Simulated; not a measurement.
## EuMg2Sb2: which magnetic order is lowest

Does EuMg2Sb2 prefer parallel or opposed moments?

Method: LDA with U = 6 eV on Eu f; plane-wave spin-polarised DFT, collinear, default PAW files, self-consistent single point.

Experimental background.

For EuMg2Sb2, trigonal CaAl2Si2-type (flux-grown single crystal, 1.8 K), “A-type antiferromagnetic order in semiconducting EuMg2Sb2 single crystals” (2022, arxiv:2204.05261) gives, by isothermal magnetization up to 5.5 T: moment (saturation moment per Eu, both field directions) 7 ± 0.5 μB [field-induced saturation moment above the critical fields, not the zero-field ordered …].

## Step 1: Set-up

It takes space group P-3m1 (No. 164, trigonal). The conventional cell has a = 4.695 Å, b = 4.695 Å, c = 7.724 Å, α = 90.00°, β = 90.00°, γ = 120.00°. Nearest to Eu lie 6 Sb at 3.34 Å. Nearest to Mg lie 4 Sb at 2.86 to 2.92 Å. Nearest to Sb lie 4 Mg at 2.86 to 2.92 Å and 3 Eu at 3.34 Å. Farther neighbours are not listed.

## Step 2: Run 1 (ferro +)

The first start has every moment pointing the same way.

Input file input.yaml:

```yaml
crystal:
  lattice:
    - [4.695, 0.0, 0.0]
    - [-2.3475, 4.0659892708, 0.0]
    - [0.0, 0.0, 7.724]
  atoms:
    - { symbol: Eu, position: [0.0, 0.0, 0.0], spin: 7.0 }
    - { symbol: Mg, position: [0.3333333333, 0.6666666667, 0.6308] }
    - { symbol: Mg, position: [0.6666666667, 0.3333333333, 0.3692] }
    - { symbol: Sb, position: [0.6666666667, 0.3333333333, 0.7471] }
    - { symbol: Sb, position: [0.3333333333, 0.6666666667, 0.2529] }
magnetization:
  spin_polarized: true
kpoints:
  mp_grid: { grid: [8, 8, 6] }
hamiltonian:
  xc: lda
  hubbard: { sites: [{ species: Eu, l: f, u_eff: 6.0 }] }
scf:
  occupations: { method: fermi_dirac, width: 0.15 }
  lower_state_search: "off"
checkpoint:
  write: ground.run
  compress: false
  write_wavefunctions: false
  write_every: 100000
output:
  write_density: true
  write_potential: true
  elf: true
  volumetric_format: npy
```

On the command line:

```
> dft run input.yaml --threads 4 --pin off --max-ram 8192MiB --backend cpu --events-out ev --progress --plain --runs-dir out
```

Numbers of over 12 decimals in the logs are rounded to 6 here.

What it wrote:

```text
Eu: projections on atomic orbitals take those of the free atom [Kr 4d10] 4f7 5s2 5p6 5d0 6s2, of charge +0.00 (hamiltonian.pseudopotentials.projection_atoms); the dataset's partial waves leave at most 1.0e-3 of an orbital's norm unspanned inside its sphere
Mg: projections on atomic orbitals take those of the free atom [He] 2s2 2p6 3s2, of charge +0.00 (hamiltonian.pseudopotentials.projection_atoms); the dataset's partial waves leave at most 2.0e-8 of an orbital's norm unspanned inside its sphere
Sb: projections on atomic orbitals take those of the free atom [Kr] 4d10 5s2 5p3, of charge +0.00 (hamiltonian.pseudopotentials.projection_atoms); the dataset's partial waves leave at most 3.6e-6 of an orbital's norm unspanned inside its sphere
band count auto-derived: 46, from the close of a first SCF at 45 (N_el = 67.0; filled up to band 34; 45 by the electrons, moments and atoms)
Engine: dft, aarch64-unknown-linux-gnu
Pseudopotentials: kind: paw
Pseudopotential: Eu, paw, valence charge 17, recommended cutoff 420 eV (normal), Eu.paw
Pseudopotential: Mg, paw, valence charge 10, recommended cutoff 420 eV (normal), Mg.paw
Pseudopotential: Sb, paw, valence charge 15, recommended cutoff 420 eV (normal), Sb.paw
Functional definition: SPW92
  exchange = slater_x
  correlation = pw_c
Crystal: 5 atoms, lattice volume = 147.450 Å³
Basis set: ecut = 420 eV, 2875 PW (Γ)
Bands: 45, of which v1, the nominal top of the filled ones, is band 34 counted from 1 (33 counted from 0)
Symmetry: 12 space group operations
Space group: P-3m1 (ITA 164), of the structure as read, at distance tolerance 5.3e-5 Å
Magnetic group: BNS 164.85 (UNI 1315), of the structure as read, at distance tolerance 5.3e-5 Å
k-points: 50 of 384
Non-local potential: Eu, projectors of the file, l = 0: 3, l = 1: 2, l = 2: 2, l = 3: 3
Non-local potential: Mg, projectors of the file, l = 0: 3, l = 1: 2, l = 2: 1
Non-local potential: Sb, projectors of the file, l = 0: 2, l = 1: 2, l = 2: 2, l = 3: 2
PAW form: soft (Blöchl's): semilocal exchange-correlation on the pseudo side does not see the compensation charge
PAW frozen core: Eu, regenerated for the run's functional, and the local potential with it (the file was generated under x = pbe(κ = 0.804, μ = 0.219515), c = pbe(β = 0.066725))
PAW frozen core: Mg, regenerated for the run's functional, and the local potential with it (the file was generated under x = pbe(κ = 0.804, μ = 0.219515), c = pbe(β = 0.066725))
PAW frozen core: Sb, regenerated for the run's functional, and the local potential with it (the file was generated under x = pbe(κ = 0.804, μ = 0.219515), c = pbe(β = 0.066725))
PAW one-centre angular grid: Eu, 590 points (default); XC on 64 Gauss nodes
PAW one-centre angular grid: Mg, 110 points (default); XC on 64 Gauss nodes
PAW one-centre angular grid: Sb, 590 points (default); XC on 64 Gauss nodes
Initial density: superposition of atomic densities (chi_scale 0.1, normalization cell)
Starting moments: Σ|m| = 7 μB on 1 of 5 sites
Initial wavefunctions: pseudopotential atomic-orbital guess
Functional: x = slater, c = lda
SCF iter   1: F=—  HF=-25043.381668 eV  |F-HF|=—  |Δ(HF+E_count)|=         —  Δρ=1.71e-1 (↑1.71e-1 ↓1.27e-1)  dr2=5.48e0  dr2_m=2.99e1  M=7.016 μB ∫|m|=7.525 μB  β_m=1.00  ethr=3.10e-3  ⟨swp⟩=6.6  Hψ=16653  notcnv=0
preconditioner: auto → Resta (q_TF=auto, 2.392 Å⁻¹)  ε∞=4.8  [insulator: Δε(μ)=0.508 eV  Ē_g=7.545 eV  σ=0.150 eV  W_gap=0.69  n_scr=34 (ndim 8)  ℏωp=14.7 eV  f_vac=0.007  D(μ)=0.15/eV (n_scr^D=0)  ε∞_Penn≈4.8]
spin=Collinear: Resta preconditioning applied to the charge; magnetization (m = ρ↑ − ρ↓) channel mixes plain (no charge-response kernel on spin).
SCF iter   2: F=—  HF=-25036.110435 eV  |F-HF|=—  |Δ(HF+E_count)|=    7.27e0  Δρ=3.00e-2 (↑3.00e-2 ↓1.38e-2)  dr2=1.67e0  dr2_m=4.99e-1  M=7.003 μB ∫|m|=7.314 μB  β_m=1.00  ethr=3.10e-3  ⟨swp⟩=3.6  Hψ=11809  notcnv=0  defer=2
SCF iter   3: F=—  HF=-25038.881026 eV  |F-HF|=—  |Δ(HF+E_count)|=    2.77e0  Δρ=6.45e-3 (↑6.45e-3 ↓4.93e-3)  dr2=2.85e-1  dr2_m=5.61e-3  M=7.002 μB ∫|m|=7.230 μB  β_m=1.00  ethr=2.50e-3  ⟨swp⟩=4.1  Hψ=11692  notcnv=0  defer=182
SCF iter   4: F=—  HF=-25040.862135 eV  |F-HF|=—  |Δ(HF+E_count)|=    1.98e0  Δρ=3.00e-3 (↑3.00e-3 ↓1.97e-3)  dr2=3.65e-2  dr2_m=3.98e-3  M=7.002 μB ∫|m|=7.210 μB  β_m=0.30  ethr=4.25e-4  ⟨swp⟩=3.1  Hψ=8680  notcnv=0  defer=183
SCF iter   5: F=—  HF=-25043.051133 eV  |F-HF|=—  |Δ(HF+E_count)|=    2.19e0  Δρ=3.36e-3 (↑9.83e-4 ↓3.36e-3)  dr2=1.75e-2  dr2_m=3.88e-3  M=7.003 μB ∫|m|=7.206 μB  β_m=1.00  ethr=5.45e-5  ⟨swp⟩=2.5  Hψ=7964  notcnv=0  defer=183
SCF iter   6: F=—  HF=-25043.685746 eV  |F-HF|=—  |Δ(HF+E_count)|=   6.35e-1  Δρ=2.26e-3 (↑2.26e-3 ↓8.24e-4)  dr2=3.36e-3  dr2_m=3.01e-3  M=7.002 μB ∫|m|=7.192 μB  β_m=0.30  ethr=2.61e-5  ⟨swp⟩=2.5  Hψ=8131  notcnv=0  defer=183
SCF iter   7: F=—  HF=-25043.914608 eV  |F-HF|=—  |Δ(HF+E_count)|=   2.29e-1  Δρ=1.18e-3 (↑5.76e-4 ↓1.18e-3)  dr2=1.08e-3  dr2_m=9.41e-4  M=7.002 μB ∫|m|=7.193 μB  β_m=1.00  ethr=5.02e-6  ⟨swp⟩=2.0  Hψ=7007  notcnv=0  defer=180
SCF iter   8: F=—  HF=-25044.033511 eV  |F-HF|=—  |Δ(HF+E_count)|=   1.19e-1  Δρ=9.33e-4 (↑9.33e-4 ↓2.96e-4)  dr2=6.42e-4  dr2_m=4.86e-4  M=7.002 μB ∫|m|=7.190 μB  β_m=0.30  ethr=1.61e-6  ⟨swp⟩=2.0  Hψ=7440  notcnv=0  defer=179
SCF iter   9: F=—  HF=-25044.084957 eV  |F-HF|=—  |Δ(HF+E_count)|=   5.14e-2  Δρ=4.96e-4 (↑2.55e-4 ↓4.96e-4)  dr2=2.85e-4  dr2_m=1.31e-4  M=7.002 μB ∫|m|=7.191 μB  β_m=1.00  ethr=9.59e-7  ⟨swp⟩=2.1  Hψ=7348  notcnv=0  defer=176
SCF iter  10: F=—  HF=-25044.112139 eV  |F-HF|=—  |Δ(HF+E_count)|=   2.72e-2  Δρ=2.09e-4 (↑2.02e-4 ↓2.09e-4)  dr2=1.58e-4  dr2_m=1.41e-5  M=7.002 μB ∫|m|=7.190 μB  β_m=1.00  ethr=4.26e-7  ⟨swp⟩=2.0  Hψ=6873  notcnv=0  defer=176
[...]
Mixer restart at iter 11: flushing history
spin-set hold released at iteration 11 (settled: charge residual and site-moment steps within their bounds): the magnetisation degrees of freedom join the quasi-Newton model from the next iteration; the mixer history was flushed
SCF iter  12: F=—  HF=-25044.129815 eV  |F-HF|=—  |Δ(HF+E_count)|=   5.62e-3  Δρ=1.34e-4 (↑8.93e-5 ↓1.34e-4)  dr2=4.99e-6  dr2_m=1.61e-5  M=7.002 μB ∫|m|=7.188 μB  β_m=0.65  ethr=9.33e-9  ⟨swp⟩=3.0  Hψ=8163  notcnv=0  defer=176
SCF iter  13: F=—  HF=-25044.135498 eV  |F-HF|=—  |Δ(HF+E_count)|=   5.68e-3  Δρ=1.43e-4 (↑1.43e-4 ↓7.18e-5)  dr2=6.40e-6  dr2_m=1.55e-5  M=7.002 μB ∫|m|=7.187 μB  β_m=0.77  ethr=7.45e-9  ⟨swp⟩=3.0  Hψ=9512  notcnv=0  defer=176
SCF iter  14: F=—  HF=-25044.135502 eV  |F-HF|=—  |Δ(HF+E_count)|=   3.58e-6  Δρ=3.08e-5 (↑3.08e-5 ↓2.83e-5)  dr2=3.69e-6  dr2_m=2.22e-7  M=7.002 μB ∫|m|=7.188 μB  β_m=0.69  ethr=7.45e-9  ⟨swp⟩=2.0  Hψ=6916  notcnv=0  defer=176
SCF iter  15: F=—  HF=-25044.135500 eV  |F-HF|=—  |Δ(HF+E_count)|=   2.02e-6  Δρ=1.23e-5 (↑1.23e-5 ↓8.06e-6)  dr2=3.01e-8  dr2_m=1.38e-7  M=7.002 μB ∫|m|=7.188 μB  β_m=0.74  ethr=1.49e-10  ⟨swp⟩=11.1  Hψ=22186  notcnv=0
SCF iter  16: F=-25044.135500 eV  HF=-25044.135500 eV  |F-HF|=1.32e-8  |Δ(HF+E_count)|=   9.07e-8  Δρ=4.63e-6 (↑4.63e-6 ↓3.24e-6)  dr2=4.00e-9  dr2_m=2.06e-8  M=7.002 μB ∫|m|=7.188 μB  ethr=4.50e-11  ⟨swp⟩=3.3  Hψ=8946  notcnv=0
SCF 1, on 45 bands, converged in 16 iterations: F = -25044.135500 eV; the run's SCF on all bands comes behind
  greatest PAW one-centre occupation: 1.000 electrons in one spin orbital (limit 2), on the Eu atom at site 0 (counted from 0), in its partial waves of l = 0
The result of the SCF on 45 bands, without forces or a stress, told ahead of the SCF on all bands, whose result is the run's:
SCF converged after 16 iterations
Magnetization: 7.0023 μB (37.0012 up, 29.9988 down)
Absolute magnetization: 7.1885 μB (∫|ρ↑−ρ↓|, with the PAW one-centre terms)
Spin contamination: 0.0173 ħ² per cell (⟨S²⟩ above its minimum at these occupations)
Per-site moments (μB) at R_I (Å): [(6.936226, 1.378234), (-0.0070752, 1.177947), (-0.0070752, 1.177947), (-0.021275, 1.177947), (-0.021275, 1.177947)]
Free energy (F): -25044.135500 eV
Harris-Foulkes:  -25044.135500 eV  (|F-HF|=1.32e-8)
Internal energy: -25044.123200 eV  (E = F + TS)
E sigma→0 (E₀):  -25044.129350 eV
Entropy (-TS):   -0.012300 eV (-2.460 meV/atom)
Fermi energy:    7.877740 eV
--- Per-component energies (eV) ---
  E_band       = -1124.542788
  E_kinetic    = 920.246373
  E_local      = -8856.033258  (includes V_loc(G=0)·N_el)
  E_nonlocal   = 1415.716716
  E_hartree    = 3587.934050
  E_xc         = -507.933455
  E_vxc        = -470.785975  (∫ρ·V_xc dr)
  E_hubbard    = 0.076610  (on-site DFT+U / exact-exchange correction)
  E_vhub       = -20.823761  (the Hubbard potential's part of the band-sum identity)
  E_paw        = -15592.963305  (= ΣΔE_a)
  E_vpaw       = -1288.732882  (= ΣTr[D̂ρ^β])
  E_aug_tail   = -0.000006  (compensation charges beyond the density's cutoff)
  E_ewald      = -6013.720419
  E_core_change = 2.553494  (= ΣΔE_core)
  E_smearing   = -0.012300  (= −TS)
  E_closure    = 0.000000  (closes the sum)
  Σ components = -25044.135500   (vs F -25044.135500, Δ=0.00e0)
--- Band table (eV; the first three rows and the last of 100) ---
  k-point 0 ↑: bands = [... 30 lower, 5.5702, 5.6225, 6.2958, 6.2958, 7.6178, 7.6178, 7.6889, 9.0052, ... 7 higher]
  k-point 1 ↑: bands = [... 30 lower, 5.5707, 5.6225, 6.3471, 6.3471, 7.0728, 7.5036, 7.5036, 8.9734, ... 7 higher]
  k-point 2 ↑: bands = [... 30 lower, 5.5717, 5.6225, 6.2044, 6.4775, 6.4775, 7.2640, 7.2640, 8.9067, ... 7 higher]
  k-point 49 ↓: bands = [... 30 lower, 9.4561, 9.7314, 10.7881, 11.2699, 11.7776, 11.8390, 12.3699, 13.0276, ... 7 higher]
Bands: 46, of which v1, the nominal top of the filled ones, is band 34 counted from 1 (33 counted from 0)
Initial density: handed on by an earlier stage of this run
Starting moments: Σ|m| = 7 μB on 1 of 5 sites; this step starts from the density that it was given
iter 1 solved again at ethr=9.73e-7 eV; its pass at ethr=3.10e-3 eV (dr2=6.52e-4 eV) is discarded
SCF iter   1: F=—  HF=-25044.135499 eV  |F-HF|=—  |Δ(HF+E_count)|=         —  Δρ=5.01e-6 (↑5.01e-6 ↓3.13e-6)  dr2=1.07e-8  dr2_m=2.12e-8  M=7.002 μB ∫|m|=7.188 μB  β_m=0.30  ethr=9.73e-7  ⟨swp⟩=3.3  Hψ=31411  notcnv=0
eigensolver tolerance schedule: the retry pair's looser diagonalisation over-reported the residual by 60806.01 of it (diagonalisation noise at an unbounded share of the residual, at the tolerance the schedule requests for it); recorded, not acted on — ethr = c·dr2/N_el stays at c = 1.0e-1
preconditioner: auto → Resta (q_TF=auto, 2.392 Å⁻¹)  ε∞=4.5  [insulator: Δε(μ)=0.458 eV  Ē_g=7.804 eV  σ=0.150 eV  W_gap=0.64  n_scr=34 (ndim 8)  ℏωp=14.7 eV  f_vac=0.027  D(μ)=0.11/eV (n_scr^D=0)  ε∞_Penn≈4.5]
spin=Collinear: Resta preconditioning applied to the charge; magnetization (m = ρ↑ − ρ↓) channel mixes plain (no charge-response kernel on spin).
SCF iter   2: F=—  HF=-25044.135500 eV  |F-HF|=—  |Δ(HF+E_count)|=   5.24e-7  Δρ=2.65e-6 (↑2.65e-6 ↓2.52e-6)  dr2=1.44e-9  dr2_m=8.81e-9  M=7.002 μB ∫|m|=7.188 μB  β_m=0.43  ethr=1.60e-11  ⟨swp⟩=11.1  Hψ=23877  notcnv=0
SCF iter   3: F=-25044.135500 eV  HF=-25044.135500 eV  |F-HF|=2.59e-9  |Δ(HF+E_count)|=   6.17e-9  Δρ=1.60e-6 (↑1.60e-6 ↓1.43e-6)  dr2=5.45e-10  dr2_m=3.03e-9  M=7.002 μB ∫|m|=7.188 μB  ethr=2.14e-12  ⟨swp⟩=1.2  Hψ=12390  notcnv=0
SCF 2 converged in 3 iterations: F = -25044.135500 eV  dr2 = 5.45e-10
SCF converged after 19 iterations (16 of them on 45 bands)
Magnetization: 7.0023 μB (37.0012 up, 29.9988 down)
Absolute magnetization: 7.1885 μB (∫|ρ↑−ρ↓|, with the PAW one-centre terms)
Spin contamination: 0.0173 ħ² per cell (⟨S²⟩ above its minimum at these occupations)
Per-site moments (μB) at R_I (Å): [(6.936231, 1.378234), (-0.00707546, 1.177947), (-0.00707546, 1.177947), (-0.021276, 1.177947), (-0.021276, 1.177947)]
Free energy (F): -25044.135500 eV
Harris-Foulkes:  -25044.135500 eV  (|F-HF|=2.59e-9)
Internal energy: -25044.123200 eV  (E = F + TS)
E sigma→0 (E₀):  -25044.129350 eV
Entropy (-TS):   -0.012300 eV (-2.460 meV/atom)
Fermi energy:    7.877737 eV
--- Per-component energies (eV) ---
  E_band       = -1124.543393
  E_kinetic    = 920.246476
  E_local      = -8856.035036  (includes V_loc(G=0)·N_el)
  E_nonlocal   = 1415.717146
  E_hartree    = 3587.935377
  E_xc         = -507.933462
  E_vxc        = -470.785978  (∫ρ·V_xc dr)
  E_hubbard    = 0.076607  (on-site DFT+U / exact-exchange correction)
  E_vhub       = -20.823785  (the Hubbard potential's part of the band-sum identity)
  E_paw        = -15592.963377  (= ΣΔE_a)
  E_vpaw       = -1288.733058  (= ΣTr[D̂ρ^β])
  E_aug_tail   = -0.000006  (compensation charges beyond the density's cutoff)
  E_ewald      = -6013.720419
  E_core_change = 2.553494  (= ΣΔE_core)
  E_smearing   = -0.012300  (= −TS)
  E_closure    = -0.000000  (closes the sum)
  Σ components = -25044.135500   (vs F -25044.135500, Δ=0.00e0)
--- Band table (eV; the first three rows and the last of 100) ---
  k-point 0 ↑: bands = [... 30 lower, 5.5701, 5.6224, 6.2958, 6.2958, 7.6178, 7.6178, 7.6889, 9.0052, ... 8 higher]
  k-point 1 ↑: bands = [... 30 lower, 5.5706, 5.6224, 6.3471, 6.3471, 7.0728, 7.5036, 7.5036, 8.9734, ... 8 higher]
  k-point 2 ↑: bands = [... 30 lower, 5.5716, 5.6224, 6.2043, 6.4775, 6.4775, 7.2640, 7.2640, 8.9067, ... 8 higher]
  k-point 49 ↓: bands = [... 30 lower, 9.4561, 9.7314, 10.7881, 11.2699, 11.7776, 11.8390, 12.3699, 13.0276, ... 8 higher]
Occupation matrices written to <dir>
```

Elapsed: 31 s, on 4 threads of Arm Neoverse V1, shared host; peak memory 0.89 GiB; 1.9 min of CPU time.

The column dr2 measures how far the density is from self-consistency, as an energy; F and HF (Harris–Foulkes) agree once it is small.

Site moment by atom:

```csv
atom,site moment (μB)
Eu1,6.94
Mg2,-0.01
Mg3,-0.01
Sb4,-0.02
Sb5,-0.02
```

The run ends ferromagnetic, with moments up to 6.94 μB.

Spin density in the ac plane at fractional y = 0.333, with atoms of Mg and Sb within 0.2 Å of it.

Ten even steps from '0' (-0.55 × 1e-2 e/Å³) to '9' (1.78 × 1e-2 e/Å³), each cell a mean:
```
68986543222334
56765432111234
45554321000123
34443320000012
23333210121112
22222111111111
22222111111111
12221111222111
12222111111111
22222111111111
22222221111112
22222222222222
22222222222222
12221112222211
11111112212211
11221111222211
22222222222222
22222222222222
33333322222222
44544333222233
56665433323334
67886433323334
68996543322334
```
Columns run along a (4.7 Å), rows up along c (7.7 Å). Atoms in or near the plane, at fractional coordinates: Mg at (0.67, 0.37), Sb at (0.67, 0.75).

Valence density in the ac plane at fractional y = 0.333, with atoms of Mg and Sb within 0.2 Å of it. It is the smooth field of the valence electrons, not physical close to the nuclei.

Ten steps, logarithmic in the rise over the least value, from '0' (0 e/Å³) to '9' (24 e/Å³), each cell a mean:
```
00000000000000
00000000111000
00000011222110
00000012454311
00000124687421
00000124898521
00000124787421
00000112454311
00000011222110
00000001111100
00000000010000
00000000011000
00000000354100
00000002798300
00000003898400
00100001576200
01111000121000
01110000000000
01110000000000
00000000000000
00000000000000
00000000000000
00000000000000
```
Columns run along a (4.7 Å), rows up along c (7.7 Å). Atoms in or near the plane, at fractional coordinates: Mg at (0.67, 0.37), Sb at (0.67, 0.75).

ELF in the ac plane at fractional y = 0.333, with atoms of Mg and Sb within 0.2 Å of it. It is the smooth field of the valence electrons, not physical close to the nuclei.

Values, 23 rows by 14 columns, each cell a mean:
```
0.06 0.07 0.09 0.08 0.06 0.08 0.19 0.42 0.55 0.59 0.57 0.45 0.26 0.09
0.08 0.06 0.06 0.05 0.07 0.19 0.44 0.62 0.64 0.63 0.64 0.63 0.50 0.25
0.19 0.07 0.05 0.06 0.16 0.41 0.62 0.58 0.49 0.45 0.48 0.56 0.63 0.49
0.42 0.18 0.09 0.14 0.36 0.60 0.59 0.42 0.30 0.22 0.27 0.39 0.54 0.64
0.57 0.31 0.18 0.26 0.52 0.64 0.50 0.30 0.09 0.02 0.05 0.25 0.44 0.63
0.62 0.39 0.23 0.33 0.58 0.65 0.46 0.23 0.03 0.00 0.01 0.18 0.40 0.62
0.62 0.39 0.23 0.33 0.58 0.66 0.48 0.28 0.08 0.01 0.04 0.24 0.43 0.64
0.57 0.32 0.18 0.26 0.52 0.66 0.57 0.39 0.27 0.20 0.25 0.36 0.52 0.66
0.46 0.23 0.13 0.19 0.41 0.59 0.64 0.54 0.45 0.41 0.43 0.52 0.62 0.63
0.32 0.17 0.11 0.14 0.28 0.46 0.60 0.67 0.67 0.65 0.66 0.67 0.62 0.51
0.21 0.15 0.13 0.14 0.20 0.30 0.43 0.53 0.53 0.52 0.53 0.54 0.47 0.34
0.21 0.21 0.21 0.21 0.21 0.23 0.25 0.18 0.13 0.12 0.12 0.17 0.24 0.24
0.30 0.33 0.34 0.34 0.31 0.26 0.13 0.07 0.23 0.33 0.27 0.09 0.09 0.23
0.47 0.49 0.49 0.49 0.48 0.36 0.10 0.18 0.39 0.31 0.39 0.25 0.08 0.29
0.59 0.58 0.57 0.58 0.59 0.49 0.13 0.21 0.38 0.25 0.36 0.28 0.10 0.40
0.65 0.62 0.60 0.61 0.65 0.59 0.25 0.11 0.35 0.39 0.38 0.16 0.16 0.54
0.67 0.63 0.61 0.62 0.66 0.65 0.45 0.10 0.09 0.16 0.11 0.08 0.34 0.62
0.65 0.64 0.62 0.63 0.65 0.62 0.52 0.26 0.10 0.06 0.08 0.22 0.45 0.61
0.57 0.58 0.58 0.58 0.57 0.53 0.44 0.28 0.17 0.12 0.15 0.25 0.39 0.51
0.36 0.36 0.36 0.36 0.36 0.34 0.27 0.18 0.12 0.10 0.11 0.16 0.25 0.32
0.13 0.14 0.15 0.14 0.13 0.13 0.12 0.09 0.08 0.07 0.07 0.09 0.11 0.13
0.07 0.09 0.10 0.09 0.07 0.06 0.06 0.08 0.09 0.10 0.10 0.08 0.07 0.06
0.05 0.09 0.11 0.10 0.06 0.05 0.07 0.15 0.24 0.28 0.25 0.17 0.09 0.05
```
Columns run along a (4.7 Å), rows up along c (7.7 Å). Atoms in or near the plane, at fractional coordinates: Mg at (0.67, 0.37), Sb at (0.67, 0.75).

(Continued in part 2 of 2.)

[Logs and program files are shortened in this print: banners, set-up blocks, solver, clock and traceback lines can be left out without a mark of their own.]

[Logs are printed without paths, hosts, clocks, repeated set-up lines and the standing remarks that a program may print on its own settings, such as how far it seeks lower states.]

[Hosts, paths, dates, database ids (printed as entryN), source tags and the programs' standing remarks are cut or masked in the printed files.]

[Where a cell is said to come from a database of computed structures, the database is the Materials Project.]
